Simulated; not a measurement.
# Calculated records

**BaNi2P2O8: parallel and opposed starts**

Symmetry: R-3, No. 148, trigonal system. The conventional cell has a = 4.800 Å, b = 4.800 Å, c = 23.273 Å, α = 90.00°, β = 90.00°, γ = 120.00°. Ba has 12 O at 2.85 to 3.13 Å nearest. Ni has 6 O at 2.05 to 2.06 Å nearest. P has 4 O at 1.50 to 1.56 Å nearest. Nearest to O lie 1 P at 1.56 Å and 2 Ni at 2.05 to 2.06 Å and 1 Ba at 3.13 Å. Nearest to O lie 1 P at 1.50 Å and 3 Ba at 2.85 Å. Farther neighbours and most contacts between anions are not listed.

| Quantity | Value |
| --- | --- |
| method | PBEsol with U = 6 eV on Ni d; plane-wave spin-polarised DFT, collinear, default PAW files, self-consistent single point (and 2 further levels or steps) |
| program | unnamed code |
| settings of one run | cutoff 420 eV, 8×8×8 k-mesh, Fermi-Dirac occupations, smearing width 0.02 eV, start orbitals atoms, PAW set soft 2 |
| cost | 4 runs, 46 min in all on 8 threads of Arm Neoverse N1, shared host (the runs of this entry) |
| notes | In doubt: warnings of the run leave room for a lower electronic state (in some of the runs), so energies may not be the lowest and differences between runs may mislead. Functional: PBEsol with U = 6 eV on Ni d. The cell is a database entry; whether it is the phase that this substance takes at low temperature was not checked, so the results belong to this structure alone. |
| lowest state found | antiferromagnetic (initial antiferro +−) |
| largest site moment in that state | 1.71 μB |
| net moment a cell in that state | 0 μB |
| next state | ferromagnetic, 7.14 meV a magnetic atom higher |

Of the runs that finished, the antiferromagnetic state from the start «antiferro +−» lies lowest, with moments up to 1.71 μB, 7.1 meV a magnetic atom below the next, a ferromagnetic state. The moments on Ni change by no more than 1 % between the orders, so they keep their size.

[Hosts, paths, dates, database ids (printed as entryN), source tags and the programs' standing remarks are cut or masked in the printed files.]

[Where a cell is said to come from a database of computed structures, the database is the Materials Project.]
